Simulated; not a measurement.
# I_Cl (0) in a 54-atom cell of NaCl (Fm-3m)

Wanted: the geometry of I_Cl at charge 0 in NaCl (Fm-3m), and the states that it brings. We take a cell of 54 host atoms with 1 Cl taken out and 1 I put in.

Calculated with an electronic-structure code; plane-wave PAW DFT, PBEsol; relaxation and single points of a defect supercell.

## Step 1: The starting structure

The cell holds 54 atoms: 27 Na, 26 Cl and 1 I. Cell: a = 11.883 Å, b = 11.883 Å, c = 11.883 Å, α = 60.0°, β = 60.0°, γ = 60.0°. It derives from NaCl (space group Fm-3m). Nearest the centre at fractional (0.500, 0.500, 0.500): I28 at 0.00 Å, Na51 at 2.80 Å, Na47 at 2.80 Å, Na35 at 2.80 Å, Na45 at 2.80 Å, Na29 at 2.80 Å, Na33 at 2.80 Å, Cl10 at 3.96 Å.

Structure file:

```xyz
54
Lattice="0.0000 8.4029 8.4029 8.4029 0.0000 8.4029 8.4029 8.4029 0.0000" Properties=species:S:1:pos:R:3 pbc="T T T"
Na    0.0000    0.0000    0.0000
Cl    2.8010    2.8010    2.8010
Na    2.8010    2.8010    0.0000
Cl    5.6019    5.6019    2.8010
Na    5.6019    5.6019    0.0000
Cl    8.4029    8.4029    2.8010
Na    2.8010    0.0000    2.8010
Cl    5.6019    2.8010    5.6019
Na    5.6019    2.8010    2.8010
Cl    8.4029    5.6019    5.6019
Na    8.4029    5.6019    2.8010
Cl   11.2038    8.4029    5.6019
Na    5.6019    0.0000    5.6019
Cl    8.4029    2.8010    8.4029
Na    8.4029    2.8010    5.6019
Cl   11.2038    5.6019    8.4029
Na   11.2038    5.6019    5.6019
Cl   14.0048    8.4029    8.4029
Na    0.0000    2.8010    2.8010
Cl    2.8010    5.6019    5.6019
Na    2.8010    5.6019    2.8010
Cl    5.6019    8.4029    5.6019
Na    5.6019    8.4029    2.8010
Cl    8.4029   11.2038    5.6019
Na    2.8010    2.8010    5.6019
Cl    5.6019    5.6019    8.4029
Na    5.6019    5.6019    5.6019
I     8.4029    8.4029    8.4029
Na    8.4029    8.4029    5.6019
Cl   11.2038   11.2038    8.4029
Na    5.6019    2.8010    8.4029
Cl    8.4029    5.6019   11.2038
Na    8.4029    5.6019    8.4029
Cl   11.2038    8.4029   11.2038
Na   11.2038    8.4029    8.4029
Cl   14.0048   11.2038   11.2038
Na    0.0000    5.6019    5.6019
Cl    2.8010    8.4029    8.4029
Na    2.8010    8.4029    5.6019
Cl    5.6019   11.2038    8.4029
Na    5.6019   11.2038    5.6019
Cl    8.4029   14.0048    8.4029
Na    2.8010    5.6019    8.4029
Cl    5.6019    8.4029   11.2038
Na    5.6019    8.4029    8.4029
Cl    8.4029   11.2038   11.2038
Na    8.4029   11.2038    8.4029
Cl   11.2038   14.0048   11.2038
Na    5.6019    5.6019   11.2038
Cl    8.4029    8.4029   14.0048
Na    8.4029    8.4029   11.2038
Cl   11.2038   11.2038   14.0048
Na   11.2038   11.2038   11.2038
Cl   14.0048   14.0048   14.0048
```

Known beforehand: the electronic dielectric constant, 2.56, and the static one, 6.02, from a response run on this crystal (DFPT, PBEsol) at that run's own cell.

The cell's shortest repeat is 11.9 Å.

## Step 2: Geometry, PBEsol

Each atom starts 0.05 Å or so off its site in a random direction: a symmetric start keeps its symmetry, and would miss off-centre moves and Jahn–Teller distortions. Forces are taken at one point at (¼, ¼, ¼).

q0.relax/input.yaml reads:

```yaml
crystal:
  lattice:
    - [0.0, 2.80096063, 2.80096063]
    - [2.80096063, 0.0, 2.80096063]
    - [2.80096063, 2.80096063, 0.0]
  atoms:
    - { symbol: Na, position: [0.0, 0.0, 0.0] }
    - { symbol: Cl, position: [0.5, 0.5, 0.5] }
  supercell: [3, 3, 3]
  defects: [{ substitution: { at: 27, symbol: I } }]
basis:
  ecutwfc: 420
  xc_grid: 2
hamiltonian:
  xc: pbesol
  pseudopotentials: { kind: paw, paw: { folder: soft_1 }, xc_functional: pbe }
kpoints:
  mp_grid: { grid: [1, 1, 1], shift: [0.25, 0.25, 0.25] }
scf:
  occupations: { method: fixed }
  max_iter: 80
output:
  forces: true
  charged_corrections: { epsilon: 2.56, static_epsilon: 6.02 }
relax:
  f_tol: 0.02
  max_steps: 80
  random_displacement: { amplitude: 0.05, seed: 3087 }
checkpoint:
  write: "../q0.relax.run"
  compress: false
  write_wavefunctions: true
  write_every: 100000
```

On the command line:

```sh
dft run input.yaml --threads 4 --pin off --max-ram 7536MiB --backend cpu --events-out ev --progress --plain --runs-dir out
```

Numbers of over 12 decimals in the logs are rounded to 6 here.

Output:

```text
[... repeated set-up lines and file paths are left out, and long positions are rounded to six places ...]
Engine: dft, aarch64-unknown-linux-gnu
Pseudopotentials: kind: paw
Pseudopotential: Na, paw, valence charge 9, recommended cutoff 420 eV (normal), soft_1/Na.paw
Pseudopotential: Cl, paw, valence charge 7, recommended cutoff 420 eV (normal), soft_1/Cl.paw
Pseudopotential: I, paw, valence charge 17, recommended cutoff 420 eV (normal), soft_1/I.paw
Functional definition: PBEsol
  exchange = pbesol_x
  correlation = pbesol_c
Crystal: 54 atoms, lattice volume = 1186.628 Å³
Basis set: ecut = 420 eV, 23289 PW (Γ), exchange–correlation on 160×160×160 points (8 copies of the dense FFT grid, shifted against one another)
Bands: 275, of which v1, the nominal top of the filled ones, is band 221 counted from 1 (220 counted from 0)
Symmetry: 1 space group operations
k-points: 1
Non-local potential: Na, projectors of the file, l = 0: 3, l = 1: 2, l = 2: 1
Non-local potential: Cl, projectors of the file, l = 0: 2, l = 1: 2, l = 2: 1
Non-local potential: I, projectors of the file, l = 0: 2, l = 1: 2, l = 2: 2, l = 3: 1
PAW form: soft (Blöchl's): semilocal exchange-correlation on the pseudo side does not see the compensation charge
PAW frozen core: Na, regenerated for the run's functional, and the local potential with it (the file was generated under x = pbe(κ = 0.804, μ = 0.219515), c = pbe(β = 0.066725))
PAW frozen core: Cl, regenerated for the run's functional, and the local potential with it (the file was generated under x = pbe(κ = 0.804, μ = 0.219515), c = pbe(β = 0.066725))
PAW frozen core: I, regenerated for the run's functional, and the local potential with it (the file was generated under x = pbe(κ = 0.804, μ = 0.219515), c = pbe(β = 0.066725))
PAW one-centre angular grid: Na, 110 points (default); XC on 64 Gauss nodes
PAW one-centre angular grid: Cl, 110 points (default); XC on 64 Gauss nodes
PAW one-centre angular grid: I, 590 points (default); XC on 64 Gauss nodes
Initial density: superposition of atomic densities (chi_scale 0.1, normalization cell, long waves kept (reshape's long-wave potential 0.05 eV rms))
Initial wavefunctions: pseudopotential atomic-orbital guess
Functional: x = pbesol(κ = 0.804, μ = 0.123457), c = pbesol(β = 0.046)
SCF iter   1: F=—  HF=-74983.555874 eV  |F-HF|=—  |Δ(HF+E_count)|=         —  Δρ=7.36e-2  dr2=5.38e1  ethr=3.10e-3  ⟨swp⟩=6.0  Hψ=758  notcnv=0  defer=52
preconditioner: auto → Resta (q_TF=auto, 2.314 Å⁻¹)  ε∞=2.9  [insulator: Δε(μ)=4.163 eV  Ē_g=11.349 eV  n_scr=258 (ndim 8)  ℏωp=15.8 eV  f_vac=0.000  ε∞_Penn≈2.9]
SCF iter   2: F=—  HF=-74960.480721 eV  |F-HF|=—  |Δ(HF+E_count)|=    2.31e1  Δρ=2.35e-2  dr2=8.06e0  ethr=3.10e-3  ⟨swp⟩=3.0  Hψ=532  notcnv=0  defer=49
SCF iter   3: F=—  HF=-74957.198729 eV  |F-HF|=—  |Δ(HF+E_count)|=    3.28e0  Δρ=7.28e-3  dr2=8.60e-1  ethr=1.82e-3  ⟨swp⟩=3.0  Hψ=427  notcnv=0  defer=52
SCF iter   4: F=—  HF=-74956.944634 eV  |F-HF|=—  |Δ(HF+E_count)|=   2.54e-1  Δρ=1.04e-3  dr2=1.67e-2  ethr=1.95e-4  ⟨swp⟩=4.0  Hψ=453  notcnv=0  defer=52
SCF iter   5: F=—  HF=-74956.956319 eV  |F-HF|=—  |Δ(HF+E_count)|=   1.17e-2  Δρ=4.95e-4  dr2=1.76e-3  ethr=3.78e-6  ⟨swp⟩=2.0  Hψ=498  notcnv=0  defer=52
SCF iter   6: F=—  HF=-74956.957171 eV  |F-HF|=—  |Δ(HF+E_count)|=   8.53e-4  Δρ=7.83e-5  dr2=7.20e-5  ethr=3.97e-7  ⟨swp⟩=2.0  Hψ=498  notcnv=0  defer=52
SCF iter   7: F=—  HF=-74956.957325 eV  |F-HF|=—  |Δ(HF+E_count)|=   1.53e-4  Δρ=2.38e-5  dr2=5.83e-6  ethr=2.26e-9  ⟨swp⟩=5.0  Hψ=910  notcnv=0
SCF iter   8: F=-74956.957329 eV  HF=-74956.957328 eV  |F-HF|=1.24e-7  |Δ(HF+E_count)|=   3.82e-6  Δρ=5.77e-6  dr2=2.94e-7  ethr=1.32e-9  ⟨swp⟩=2.0  Hψ=918  notcnv=0
SCF 1 converged in 8 iterations: F = -74956.957329 eV  dr2 = 2.94e-7
  greatest PAW one-centre occupation: 0.999 electrons in one spin orbital (limit 2), on the Na atom at site 46 (counted from 0), in its partial waves of l = 0
relax step   1: F+E_penalty+E_count = -74956.95732850 eV  Δ(F+E_penalty+E_count) = +0.000e0 eV  max|allowed force component| = 9.003e-1 eV/Å  Δτ_max = 0.0000 Å  (8 SCF iters, dr2 threshold 1.00e-5 eV, accepted)
[... the SCF cycles and remarks between the steps are left out from here to the last step ...]
relax step   2: F+E_penalty+E_count = -74957.51593487 eV  Δ(F+E_penalty+E_count) = -5.586e-1 eV  max|allowed force component| = 1.072e-1 eV/Å  Δτ_max = 0.1992 Å  (5 SCF iters, dr2 threshold 5.07e-5 eV, accepted)
relax step   3: F+E_penalty+E_count = -74957.56481968 eV  Δ(F+E_penalty+E_count) = -4.888e-2 eV  max|allowed force component| = 1.612e-2 eV/Å  Δτ_max = 0.0481 Å  (6 SCF iters, dr2 threshold 7.19e-7 eV, accepted)
iter 1 solved again at ethr=9.29e-11 eV; its pass at ethr=3.10e-3 eV (dr2=4.11e-7 eV) is discarded
SCF iter   1: F=—  HF=-74957.564845 eV  |F-HF|=—  |Δ(HF+E_count)|=         —  Δρ=6.38e-6  dr2=4.12e-7  ethr=9.29e-11  ⟨swp⟩=1.0  Hψ=675  notcnv=0  defer=52
SCF iter   2: F=—  HF=-74957.564820 eV  |F-HF|=—  |Δ(HF+E_count)|=   2.48e-5  Δρ=2.55e-6  dr2=1.26e-7  ethr=9.29e-11  ⟨swp⟩=2.0  Hψ=450  notcnv=0  defer=52
SCF iter   3: F=-74957.564820 eV  HF=-74957.564820 eV  |F-HF|=8.34e-9  |Δ(HF+E_count)|=   4.85e-8  Δρ=9.65e-7  dr2=2.09e-8  ethr=2.26e-11  ⟨swp⟩=4.0  Hψ=802  notcnv=0
SCF 4 converged in 3 iterations: F = -74957.564820 eV  dr2 = 2.09e-8
relax step   4: F+E_penalty+E_count = -74957.56481980 eV  Δ(F+E_penalty+E_count) = -1.178e-7 eV  max|allowed force component| = 1.609e-2 eV/Å  Δτ_max = 0.0000 Å  (3 SCF iters, accepted)
NSCF: frozen V_eff on 1 k-points
the band table was solved once a step of the walk had ended and its energy, with any forces and stress, was formed, with the checks that follow a solve (1353 applications of the Hamiltonian). They found nothing against the state; [...]
SCF converged after 3 iterations
Free energy (F): -74957.564820 eV
Harris-Foulkes:  -74957.564820 eV  (|F-HF|=8.34e-9)
Internal energy: -74957.564820 eV  (E = F + TS)
E sigma→0 (E₀):  -74957.564820 eV
Fermi energy:    1.953707 eV
--- Per-component energies (eV) ---
  E_band       = -6585.149989
  E_kinetic    = 7215.098605
  E_local      = -46951.273205  (includes V_loc(G=0)·N_el)
  E_nonlocal   = 8469.731821
  E_hartree    = 16080.693589
  E_xc         = -3877.299196
  E_vxc        = -4427.073578  (∫ρ·V_xc dr)
  E_paw        = -29044.366489  (= ΣΔE_a)
  E_vpaw       = -3053.022790  (= ΣTr[D̂ρ^β])
  E_aug_tail   = 0.000936  (compensation charges beyond the density's cutoff)
  E_ewald      = -26854.078987
  E_core_change = 3.928106  (= ΣΔE_core)
  E_smearing   = -0.000000  (= −TS)
  E_closure    = -0.000000  (closes the sum)
  Σ components = -74957.564820   (vs F -74957.564820, Δ=0.00e0)
--- Forces (eV/Å), atoms counted from 1 ---
  atom   1  Na    -0.00202284     0.00069608     0.00072040
  atom   2  Cl     0.00005038     0.00098991     0.00108282
  [... 9 atoms left out ...]
  atom  12  Cl     0.00763311     0.00100618    -0.00471315
  [... 15 atoms left out ...]
  atom  28  I      0.00024571     0.00169530     0.00050843
  atom  29  Na     0.00017425    -0.00369095    -0.01609615
  atom  30  Cl     0.00677406     0.00479245    -0.00101435
  [... 1 atom left out ...]
  atom  32  Cl     0.00175022    -0.00285135     0.00459383
  atom  33  Na    -0.00095674    -0.01490444     0.00140938
  [... 1 atom left out ...]
  atom  35  Na     0.01519135     0.00164669    -0.00389240
  [... 9 atoms left out ...]
  atom  45  Na    -0.01535097    -0.00133778     0.00337252
  [... 1 atom left out ...]
  atom  47  Na    -0.00235805     0.01480368     0.00121984
  [... 3 atoms left out ...]
  atom  51  Na    -0.00177190     0.00005245     0.01455135
  [... 3 atoms left out ...]
  max |Σ_I F_I| component: 9.86e-5 eV/Å
--- Band table (eV) ---
  k-point 0: bands = ["-47.2140", "-47.2138", "-47.2137", "-47.2137", [... 267 left out ...] "11.1789", "11.2038", "11.2040", "11.2452"]
--- Relaxed structure (4 steps of the walk, 4 accepted, 0 SCFs on fresh bases) ---
  F+E_penalty+E_count = -74957.56481980 eV   max|allowed force component| = 1.609e-2 eV/Å
  atoms:
    - { symbol: Na, position: [-0.001187, 0.000197, 0.000735] }
    - { symbol: Cl, position: [0.165334, 0.166812, 0.166993] }
    [... 9 atoms left out ...]
    - { symbol: Cl, position: [0.163452, 0.500011, 0.836201] }
    [... 15 atoms left out ...]
    - { symbol: I, position: [0.498874, 0.500219, 0.500577] }
    - { symbol: Na, position: [0.322543, 0.323147, 0.677508] }
    - { symbol: Cl, position: [0.499006, 0.500225, 0.836172] }
    [... 1 atom left out ...]
    - { symbol: Cl, position: [0.498864, 0.835991, 0.164826] }
    - { symbol: Na, position: [0.322053, 0.676953, 0.324023] }
    [... 1 atom left out ...]
    - { symbol: Na, position: [0.322376, 0.677129, 0.677083] }
    [... 9 atoms left out ...]
    - { symbol: Na, position: [0.675549, 0.323218, 0.324202] }
    [... 1 atom left out ...]
    - { symbol: Na, position: [0.675472, 0.323561, 0.677492] }
    [... 3 atoms left out ...]
    - { symbol: Na, position: [0.675500, 0.677009, 0.323951] }
    [... 3 atoms left out ...]
```

Run time: 42 s. Hardware: 4 threads of Arm Neoverse V2, shared host; peak memory 2 GiB.

The steps of the relaxation:

| step | energy less that of the first step (eV) | largest force component (eV/Å) |
| --- | --- | --- |
| 1 | 0.0000 | 0.9003 |
| 2 | -0.5586 | 0.1072 |
| 3 | -0.6075 | 0.0161 |
| 4 | -0.6075 | 0.0161 |

The atoms that moved most (Å, from the sites as typed, ahead of the random displacement, the mean shift of all atoms taken out):

| atom | dx | dy | dz | length |
| --- | --- | --- | --- | --- |
| Na33 | 0.001 | -0.170 | -0.001 | 0.170 |
| Na29 | -0.001 | 0.004 | -0.169 | 0.169 |
| Na35 | 0.169 | -0.001 | 0.003 | 0.169 |
| Na45 | -0.169 | 0.001 | -0.003 | 0.169 |
| Na47 | 0.002 | 0.168 | -0.001 | 0.168 |
| Na51 | 0.001 | -0.001 | 0.168 | 0.168 |
| Cl6 | -0.002 | -0.001 | -0.049 | 0.049 |
| Cl14 | 0.001 | -0.049 | -0.001 | 0.049 |

The largest force component ends at 0.0161 eV/Å, within the tolerance of 0.02 eV/Å. The energy fell by 0.61 eV, counted from the randomly displaced start.

Neighbours of I28 at the end:

| atom | distance (Å) |
| --- | --- |
| Na33 | 2.969 |
| Na45 | 2.969 |
| Na29 | 2.970 |
| Na35 | 2.970 |
| Na51 | 2.970 |
| Na47 | 2.971 |
| Cl12 | 3.987 |
| Cl26 | 3.987 |
| Cl10 | 3.988 |
| Cl44 | 3.988 |
| Cl16 | 3.988 |
| Cl46 | 3.989 |
| Cl30 | 3.989 |
| Cl40 | 3.989 |
| Cl22 | 3.990 |
| Cl32 | 3.990 |

[end of part 1 of 2]

[Logs are printed without paths, hosts, clocks, repeated set-up lines and the standing remarks that a program may print on its own settings, such as how far it seeks lower states.]

[Hosts, paths, dates, database ids (printed as entryN), source tags and the programs' standing remarks are cut or masked in the printed files.]

[A defect's name tells the site on which it was built; relaxed atoms can leave that site.]

[For some hosts the program warned that the k-mesh of the response run may be too coarse for force constants and the static dielectric constant; such warnings are not shown here.]
